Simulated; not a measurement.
## Moving the knobs of a GW run on Ta2O5 (P2/m)

Aim: change settings of a G0W0 run on Ta2O5 (P2/m) and see what moves.

Method: G0W0 on LDA, plane waves, PAW; PAW set soft_1.

## Step 1: Starting point

Symmetry: P2/m, No. 10, monoclinic system. Conventional cell: a = 3.841 Å, b = 3.863 Å, c = 6.778 Å, α = 90.00°, β = 105.57°, γ = 90.00°. Ta has 6 O at 1.90 to 2.21 Å nearest. Nearest to O lie 2 Ta at 1.93 Å. Nearest to O lie 3 Ta at 1.98 to 2.21 Å. O has 2 Ta at 1.90 Å nearest. Farther neighbours and most contacts between anions are not listed.

The cell and positions are those that the Materials Project relaxed with its own functionals (PBE, PBE+U or r2SCAN), kept fixed. Spin-orbit coupling is left out unless a step names it.

## Step 2: The base run: 4×4×2 mesh, 219 empty bands, screening to 100 eV, PAW set soft_1 files

G0W0 replaces the xc potential by the self-energy, built once from these orbitals. Only a window of levels is corrected, while the sums run over the empty bands that the input names. This step takes PAW set soft_1 files.

File input.yaml:

```yaml
crystal:
  lattice:
    - [3.8414080139, 0.0, 0.0]
    - [0.0, 3.86271575, 0.0]
    - [-1.8189421445, 0.0, 6.5289594201]
  atoms:
    - { symbol: Ta, position: [0.64953073, 0.0, 0.79131453] }
    - { symbol: Ta, position: [0.35046927, 0.0, 0.20868547] }
    - { symbol: O, position: [0.6621243, 0.5, 0.79832929] }
    - { symbol: O, position: [0.3378757, 0.5, 0.20167071] }
    - { symbol: O, position: [0.18976057, 0.0, 0.87062125] }
    - { symbol: O, position: [0.81023943, 0.0, 0.12937875] }
    - { symbol: O, position: [0.5, 0.0, 0.5] }
kpoints:
  mp_grid: { grid: [4, 4, 2] }
hamiltonian:
  xc: lda
  pseudopotentials: { kind: paw, paw: { folder: soft_1 }, xc_functional: pbe }
scf:
  occupations: { method: fixed }
gw:
  n_empty_bands: 219
  ecut_chi: 100
  qp_bands: [v2, c2]
  qp_kpoints: band_edges
  screening: { model: contour_deformation }
```

Launch:

```bash
> dft run input.yaml --threads 2 --pin off --max-ram 92160MiB --backend cuda --events-out ev --progress --plain --runs-dir out --devices 1 --max-vram 13GiB
```

Numbers of over 12 decimals in the logs are rounded to 6 here.

The log of the run:

```text
GPUs: using 1 of 1 available (devices: 1).
Engine: dft, x86_64-unknown-linux-gnu
Pseudopotentials: kind: paw
Pseudopotential: Ta, paw, valence charge 13, recommended cutoff 420 eV (normal), soft_1/Ta.paw
Pseudopotential: O, paw, valence charge 6, recommended cutoff 420 eV (normal), soft_1/O.paw
Functional definition: SPW92
  exchange = slater_x
  correlation = pw_c
device memory: the entry about to start is reckoned to put 1.0 GiB on a device that reports 48.7 GiB free (of which the cap on the GPU budget leaves the run 13.0 GiB)
GPU FFT provider: cuFFT
GPU libraries: cuBLAS 13.8.2, cuFFT 12.4.0, cuSOLVER 12.3.4
Crystal: 7 atoms, lattice volume = 96.878 Å³
Basis set: ecut = 420 eV, 1913 PW (Γ)
Bands: 35, of which v1, the nominal top of the filled ones, is band 28 counted from 1 (27 counted from 0)
Symmetry: 4 space group operations
Space group: P2/m (ITA 10), of the structure as read, at distance tolerance 4.6e-5 Å
k-points: 18 of 32
Non-local potential: Ta, projectors of the file, l = 0: 3, l = 1: 2, l = 2: 2, l = 3: 1
Non-local potential: O, projectors of the file, l = 0: 2, l = 1: 2, l = 2: 1
PAW form: soft (Blöchl's): semilocal exchange-correlation on the pseudo side does not see the compensation charge
PAW frozen core: Ta, regenerated for the run's functional, and the local potential with it (the file was generated under x = pbe(κ = 0.804, μ = 0.219515), c = pbe(β = 0.066725))
PAW frozen core: O, regenerated for the run's functional, and the local potential with it (the file was generated under x = pbe(κ = 0.804, μ = 0.219515), c = pbe(β = 0.066725))
PAW one-centre angular grid: Ta, 590 points (default); XC on 64 Gauss nodes
PAW one-centre angular grid: O, 110 points (default); XC on 64 Gauss nodes
Initial density: superposition of atomic densities (chi_scale 0.1, normalization cell, long waves kept (reshape's long-wave potential 0.02 eV rms))
Initial wavefunctions: pseudopotential atomic-orbital guess
GPU buffer pool allocated for 34992 grid points (all kernels)
GPU transforms: local potential and band sums: pruned to the plane-wave sphere, on 25×25×45
Functional: x = slater, c = lda
SCF iter   1: F=—  HF=-22151.318964 eV  |F-HF|=—  |Δ(HF+E_count)|=         —  Δρ=6.33e-2  dr2=3.45e0  ethr=3.10e-3  ⟨swp⟩=3.7  Hψ=2229  notcnv=0  defer=64
preconditioner: auto → Resta (q_TF=auto, 2.490 Å⁻¹)  ε∞=5.2  [insulator: Δε(μ)=2.581 eV  Ē_g=11.633 eV  n_scr=26 (ndim 8)  ℏωp=23.9 eV  f_vac=0.085  ε∞_Penn≈5.2]
SCF iter   2: F=—  HF=-22150.678916 eV  |F-HF|=—  |Δ(HF+E_count)|=   6.40e-1  Δρ=3.35e-2  dr2=7.40e-1  ethr=3.10e-3  ⟨swp⟩=2.0  Hψ=1117  notcnv=0  defer=59
SCF iter   3: F=—  HF=-22150.522545 eV  |F-HF|=—  |Δ(HF+E_count)|=   1.56e-1  Δρ=1.49e-2  dr2=2.51e-1  ethr=1.32e-3  ⟨swp⟩=2.1  Hψ=902  notcnv=0  defer=83
[...]
E_kinetic    = 1608.360761
  E_local      = -4417.567659  (includes V_loc(G=0)·N_el)
  E_nonlocal   = 264.581273
  E_hartree    = 1662.831609
  E_xc         = -982.040109
  E_vxc        = -911.709349  (∫ρ·V_xc dr)
  E_paw        = -16875.600497  (= ΣΔE_a)
  E_vpaw       = -438.608796  (= ΣTr[D̂ρ^β])
  E_aug_tail   = 0.004222  (compensation charges beyond the density's cutoff)
  E_ewald      = -3412.031471
  E_core_change = 1.002601  (= ΣΔE_core)
  E_smearing   = -0.000000  (= −TS)
  E_closure    = -0.000000  (closes the sum)
  Σ components = -22150.459271   (vs F -22150.459271, Δ=0.00e0)
--- Band table (eV; the first three rows and the last of 18) ---
  k-point 0: bands = [... 24 lower, 5.7027, 5.8061, 6.0064, 6.0231, 8.8009, 9.1958, 9.3494, 10.8723, ... 3 higher]
  k-point 1: bands = [... 24 lower, 5.7068, 5.7485, 5.8399, 5.8403, 8.7603, 9.2407, 9.3234, 10.7121, ... 3 higher]
  k-point 2: bands = [... 24 lower, 4.7095, 5.1459, 5.2377, 5.9826, 10.4151, 10.8179, 10.8907, 10.9877, ... 3 higher]
  k-point 17: bands = [... 24 lower, 4.6448, 5.9312, 6.5287, 6.6540, 9.7217, 11.5962, 12.1426, 12.7537, ... 3 higher]
--- G₀W₀: contour deformation, 6 samples at zero and on the imaginary axis and 1 off it, 32 q-points, 219 empty bands' worth ---
  eigenvalues of the whole cell's RPA ε∞ on this k-mesh (on a slab, of 1 + 4πα/V) = 4.8028, 4.9763, 7.5450; static W/v taken at q = 0 is 0.176485
  gw.qp_kpoints: band_edges: 12 of 18 stored k-points solved, in 1 pass; an edge of the gap read off the rows below is read off those points alone
    valence top: of the k-points left out ik 3 came nearest to being solved in a further pass, in band 28 (counted from 1, as in the quasiparticle table): it holds the edge there only if its correction is more favourable than any solved in that band by at least 0.501 eV; those differ by 0.075 eV
    conduction bottom: of the k-points left out ik 15 came nearest to being solved in a further pass, in band 29 (counted from 1, as in the quasiparticle table): it holds the edge there only if its correction is more favourable than any solved in that band by at least 0.922 eV; those differ by 0.134 eV
    ik  band        ε_KS         Σx   Σc(E_QP)       V_xc       Z   E_QP_lin       E_QP  E_QP is
     0    27      6.0064   -27.6995     4.7663   -22.6878  0.7443     5.7599     5.7608  root
     0    28      6.0231   -25.4893     4.5308   -20.7416  0.7268     5.8053     5.8062  root
     0    29      8.8009   -13.1697    -4.4791   -18.8464  0.7943    10.0188     9.9983  root
     0    30      9.1958   -13.3864    -4.6783   -19.3027  0.7900    10.4575    10.4338  root
     1    27      5.8399   -27.6562     4.6934   -22.7075  0.7461     5.5834     5.5845  root
     1    28      5.8403   -24.9707     4.5254   -20.1970  0.7228     5.5907     5.5920  root
     1    29      8.7603   -13.1103    -4.4630   -18.7651  0.7949     9.9721     9.9520  root
     1    30      9.2407   -13.4450    -4.7043   -19.3942  0.7893    10.5099    10.4856  root
[...]
17    27      6.5287   -26.1649     4.8220   -21.1444  0.7297     6.3295     6.3302  root
    17    28      6.6540   -26.3653     4.8292   -21.3515  0.7296     6.4688     6.4694  root
    17    29      9.7217   -13.5156    -4.9232   -19.7630  0.7804    11.0777    11.0459  root
    17    30     11.5962   -15.1255    -5.3461   -21.8967  0.7449    13.0681    13.0213  root
[key lines of the parts left out:]
SCF converged after 11 iterations
Free energy (F): -22150.459271 eV
Fermi energy:    6.653993 eV
```

Elapsed: 18 s, on 1 × NVIDIA H100 80GB HBM3 (shared by 6 runs) with 2 threads of AMD EPYC 7R13 (Zen 3), shared host; peak memory 1.3 GiB; 27 s of CPU time.

This step gave:

- bands summed: 247
- RPA ε∞ on this mesh (eigenvalues): 4.803, 4.976, 7.545
- plane waves in the screening matrix: 221
- q-points in the mesh: 32
- G0W0 gap on the mesh: 3.483 eV
- k of the valence top: -0.5, -0.5, -0.5
- k of the conduction bottom: 0, 0, -0.5
- starting gap on the mesh: 2.106 eV
- Z at the valence top: 0.7296
- Z at the conduction bottom: 0.7949
- least direct G0W0 gap on the computed points: 4.192 eV

The gap on the mesh goes from 2.11 eV to 3.48 eV, a correction of +1.38 eV. Between the two edge states, bare exchange in place of the xc potential would open the gap by 10.67 eV, and correlation takes back 9.29 eV.

## Step 3: Variant: potentials

Other atomic data (norm-conserving) test the pseudisation: the cutoff goes from 420 to 1142.88 eV, with the same valence electrons.

This step: G0W0 on LDA, plane waves, norm-conserving pseudopotentials.

input.yaml, as its differences from that of step 2:

```diff
@@ -17,3 +17,3 @@
   xc: lda
-  pseudopotentials: { kind: paw, paw: { folder: soft_1 }, xc_functional: pbe }
+  pseudopotentials: { kind: nc }
 scf:
```

The log of the run:

```text
GPUs: using 1 of 1 available (devices: 1).
[...]
GPU FFT provider: cuFFT
GPU libraries: cuBLAS 13.8.2, cuFFT 12.4.0, cuSOLVER 12.3.4
Crystal: 7 atoms, lattice volume = 96.878 Å³
Basis set: ecut = 1142.878222 eV, 8497 PW (Γ)
Bands: 35, of which v1, the nominal top of the filled ones, is band 28 counted from 1 (27 counted from 0)
Symmetry: 4 space group operations
[...]
k-points: 18 of 32
[...]
GPU buffer pool allocated for 151875 grid points (all kernels)
[...]
SCF iter   1: F=—  HF=-5803.323327 eV  |F-HF|=—  |Δ(HF+E_count)|=         —  Δρ=7.18e-2  dr2=4.49e0  ethr=3.10e-3  ⟨swp⟩=5.4  Hψ=2606  notcnv=0  defer=79
[...]
SCF iter  10: F=-5801.922177 eV  HF=-5801.922177 eV  |F-HF|=1.95e-8  |Δ(HF+E_count)|=   2.48e-7  Δρ=6.86e-6  dr2=5.44e-8  ethr=1.79e-10  ⟨swp⟩=12.3  Hψ=2369  notcnv=0
SCF 1 converged in 10 iterations: F = -5801.922177 eV  dr2 = 5.44e-8
[...]
0    27      5.9606   -27.6260     4.7815   -22.5982  0.7437     5.7133     5.7143  root
     0    28      6.0046   -25.4818     4.5463   -20.7087  0.7263     5.7769     5.7779  root
     0    29      8.7901   -13.1029    -4.5546   -18.8356  0.7938     9.9879     9.9681  root
     0    30      9.1857   -13.3206    -4.7560   -19.2941  0.7894    10.4261    10.4032  root
     1    27      5.7897   -27.6000     4.7050   -22.6390  0.7456     5.5326     5.5337  root
     1    28      5.8263   -24.9809     4.5393   -20.1835  0.7224     5.5669     5.5682  root
     1    29      8.7493   -13.0446    -4.5382   -18.7551  0.7944     9.9410     9.9216  root
     1    30      9.2308   -13.3789    -4.7825   -19.3857  0.7887    10.4785    10.4551  root
[...]
17    27      6.5112   -26.2189     4.8307   -21.1755  0.7295     6.2977     6.2985  root
    17    28      6.6361   -26.4209     4.8379   -21.3836  0.7294     6.4360     6.4366  root
    17    29      9.7112   -13.4418    -4.9968   -19.7450  0.7799    11.0485    11.0176  root
    17    30     11.5819   -15.0553    -5.4103   -21.8731  0.7445    13.0348    12.9893  root
[key lines of the parts left out:]
SCF converged after 10 iterations
Free energy (F): -5801.922177 eV
Fermi energy:    6.636085 eV
```

Wall time 50 s (1 × NVIDIA H100 80GB HBM3 (shared by 6 runs) with 2 threads); peak memory 1.8 GiB.

The G0W0 gap on the mesh is 3.485 eV.

Against the base:

| setting | base | variant |
| --- | --- | --- |
| files | PAW set soft_1 | norm-conserving |

| quantity | variant | base |
| --- | --- | --- |
| starting gap on the mesh | 2.113 | 2.106 |
| G0W0 gap on the mesh | 3.485 | 3.483 |
| least direct G0W0 gap on the computed points | 4.190 | 4.192 |
| Z at the valence top | 0.729 | 0.730 |
| Z at the conduction bottom | 0.794 | 0.795 |

## Step 4: Variant: potentials

This step: G0W0 on LDA, plane waves, PAW.

input.yaml, as its differences from that of step 3:

```diff
@@ -17,3 +17,3 @@
   xc: lda
-  pseudopotentials: { kind: nc }
+  pseudopotentials: { kind: paw, source: dft }
 scf:
```

The log of the run:

```text
GPUs: using 1 of 1 available (devices: 1).
[...]
GPU FFT provider: cuFFT
GPU libraries: cuBLAS 13.8.2, cuFFT 12.4.0, cuSOLVER 12.3.4
Crystal: 7 atoms, lattice volume = 96.878 Å³
Basis set: ecut = 930 eV, 6263 PW (Γ)
Bands: 51, of which v1, the nominal top of the filled ones, is band 42 counted from 1 (41 counted from 0)
Symmetry: 4 space group operations
[...]
k-points: 18 of 32
[...]
GPU buffer pool allocated for 162000 grid points (all kernels)
[...]
SCF iter   1: F=—  HF=-35847.090763 eV  |F-HF|=—  |Δ(HF+E_count)|=         —  Δρ=7.65e-2  dr2=4.47e0  ethr=3.10e-3  ⟨swp⟩=4.4  Hψ=3076  notcnv=0  defer=107
[...]
SCF iter  11: F=-35845.288870 eV  HF=-35845.288870 eV  |F-HF|=1.03e-7  |Δ(HF+E_count)|=   1.78e-8  Δρ=8.12e-6  dr2=7.09e-8  ethr=1.19e-10  ⟨swp⟩=10.4  Hψ=3568  notcnv=0
SCF 1 converged in 11 iterations: F = -35845.288870 eV  dr2 = 7.09e-8
[...]
0    41      7.6241   -26.8309     4.6595   -21.9310  0.7360     7.3826     7.3836  root
     0    42      7.6241   -26.8309     4.6595   -21.9310  0.7360     7.3826     7.3836  root
     0    43     10.3875   -13.1618    -4.5102   -18.8355  0.7932    11.5700    11.5509  root
     0    44     10.7841   -13.3709    -4.7127   -19.2879  0.7889    12.0106    11.9884  root
     1    41      7.4403   -25.1096     4.5275   -20.3249  0.7234     7.1817     7.1830  root
     1    42      7.4558   -27.9340     4.7080   -22.9642  0.7466     7.1928     7.1939  root
     1    43     10.3463   -13.1003    -4.4942   -18.7523  0.7939    11.5227    11.5040  root
     1    44     10.8295   -13.4295    -4.7391   -19.3800  0.7882    12.0636    12.0409  root
[...]
17    41      8.1166   -26.1783     4.8220   -21.1515  0.7301     7.9111     7.9118  root
    17    42      8.2410   -26.3707     4.8287   -21.3510  0.7300     8.0495     8.0501  root
    17    43     11.3144   -13.5075    -4.9559   -19.7552  0.7795    12.6361    12.6062  root
    17    44     13.1947   -15.1018    -5.3821   -21.8823  0.7443    14.6377    14.5932  root
[key lines of the parts left out:]
SCF converged after 11 iterations
Free energy (F): -35845.288870 eV
Fermi energy:    8.241009 eV
```

It took 50 s on 1 × NVIDIA H100 80GB HBM3 (shared by 6 runs) with 2 threads; peak memory 1.7 GiB; 73 s of CPU time.

The G0W0 gap on the mesh is 3.454 eV.

Against the base:

| setting | base | variant |
| --- | --- | --- |
| files | PAW set soft_1 | hard PAW |

| quantity | variant | base |
| --- | --- | --- |
| starting gap on the mesh | 2.105 | 2.106 |
| G0W0 gap on the mesh | 3.454 | 3.483 |
| least direct G0W0 gap on the computed points | 4.167 | 4.192 |
| Z at the valence top | 0.730 | 0.730 |
| Z at the conduction bottom | 0.794 | 0.795 |

## Step 5: Variant: frequency model

A plasmon pole stands in for the full frequency dependence of the screening; this run shows what that costs in accuracy.

This step: G0W0 on LDA, plane waves, PAW; PAW set soft_1.

input.yaml, as its differences from that of step 4:

```diff
@@ -17,3 +17,3 @@
   xc: lda
-  pseudopotentials: { kind: paw, source: dft }
+  pseudopotentials: { kind: paw, paw: { folder: soft_1 }, xc_functional: pbe }
 scf:
@@ -25,2 +25,2 @@
   qp_kpoints: band_edges
-  screening: { model: contour_deformation }
+  screening: { model: godby_needs }
```

The log of the run:

```text
GPUs: using 1 of 1 available (devices: 1).
[...]
GPU FFT provider: cuFFT
GPU libraries: cuBLAS 13.8.2, cuFFT 12.4.0, cuSOLVER 12.3.4
Crystal: 7 atoms, lattice volume = 96.878 Å³
Basis set: ecut = 420 eV, 1913 PW (Γ)
Bands: 35, of which v1, the nominal top of the filled ones, is band 28 counted from 1 (27 counted from 0)
Symmetry: 4 space group operations
[...]
k-points: 18 of 32
[...]
GPU buffer pool allocated for 34992 grid points (all kernels)
[...]
SCF iter   1: F=—  HF=-22151.318964 eV  |F-HF|=—  |Δ(HF+E_count)|=         —  Δρ=6.33e-2  dr2=3.45e0  ethr=3.10e-3  ⟨swp⟩=3.7  Hψ=2229  notcnv=0  defer=64
[...]
SCF iter  11: F=-22150.459271 eV  HF=-22150.459271 eV  |F-HF|=1.50e-8  |Δ(HF+E_count)|=   5.15e-9  Δρ=4.96e-6  dr2=2.46e-8  ethr=1.79e-10  ⟨swp⟩=10.0  Hψ=1858  notcnv=0
SCF 1 converged in 11 iterations: F = -22150.459271 eV  dr2 = 2.46e-8
[...]
0    27      6.0064   -27.6995     4.8250   -22.6878  0.7795     5.8194     5.8197  root
     0    28      6.0231   -25.4893     4.5633   -20.7416  0.7713     5.8384     5.8387  root
     0    29      8.8009   -13.1697    -4.4364   -18.8464  0.8251    10.0481    10.0412  root
     0    30      9.1958   -13.3864    -4.6231   -19.3027  0.8233    10.4967    10.4890  root
     1    27      5.8399   -27.6562     4.7488   -22.7075  0.7816     5.6397     5.6400  root
     1    28      5.8403   -24.9707     4.5420   -20.1970  0.7712     5.6082     5.6087  root
     1    29      8.7603   -13.1103    -4.4219   -18.7651  0.8254    10.0000     9.9932  root
     1    30      9.2407   -13.4450    -4.6472   -19.3942  0.8229    10.5506    10.5427  root
[...]
17    27      6.5287   -26.1649     4.8725   -21.1444  0.7694     6.3805     6.3807  root
    17    28      6.6540   -26.3653     4.8849   -21.3515  0.7690     6.5250     6.5251  root
    17    29      9.7217   -13.5156    -4.8294   -19.7630  0.8203    11.1492    11.1396  root
    17    30     11.5962   -15.1255    -5.1351   -21.8967  0.8075    13.2589    13.2322  root
[key lines of the parts left out:]
SCF converged after 11 iterations
Free energy (F): -22150.459271 eV
Fermi energy:    6.653993 eV
```

Wall time 26 s (1 × NVIDIA H100 80GB HBM3 (shared by 6 runs) with 2 threads); peak memory 1.3 GiB.

The G0W0 gap on the mesh is 3.468 eV.

Against the base:

| setting | base | variant |
| --- | --- | --- |
| frequency model | contour deformation | plasmon pole |

| quantity | variant | base |
| --- | --- | --- |
| starting gap on the mesh | 2.106 | 2.106 |
| G0W0 gap on the mesh | 3.468 | 3.483 |
| least direct G0W0 gap on the computed points | 4.202 | 4.192 |
| Z at the valence top | 0.769 | 0.730 |
| Z at the conduction bottom | 0.825 | 0.795 |

## Step 6: Outcome

| Item | Value |
| --- | --- |
| base | 3.48 eV, 18 s |
| potentials | 3.48 eV, 50 s |
| potentials | 3.45 eV, 50 s |
| frequency model | 3.47 eV, 26 s |

In words: Potentials: the gap moves by +0.002 eV and the time by a factor of 2.8 (the plane-wave cutoff goes from 420 to 1142.88 eV). Potentials: the gap moves by −0.03 eV and the time by a factor of 2.8 (the plane-wave cutoff goes from 420 to 930 eV). Frequency model: the gap moves by −0.01 eV. All runs here use a coarse mesh and modest cutoffs; they test settings and are not final values. The 4×4×2 mesh is coarse for this cell (its supercell is 14 Å along the shortest edge). The RPA ε∞ on it, from the LDA start, is 4.80, 4.98 and 7.55; such meshes misread the long-range screening, most where the gap is narrow. The many-body steps are scalar-relativistic: spin-orbit coupling is not in them.

[Paths, hosts, dates, memory and timing lines, banners, echoed tables and standing remarks are left out of the program output.]

[Logs are printed without paths, hosts, clocks, repeated set-up lines and the standing remarks that a program may print on its own settings, such as how far it seeks lower states.]

[Runs of the session that timed out or met a known fault of the program may be left out.]

[Cells called generated may have been cut or substituted from an entry of the Crystallography Open Database or the Materials Project.]

[Hosts, paths, dates, database ids (printed as entryN), source tags and the programs' standing remarks are cut or masked in the printed files.]
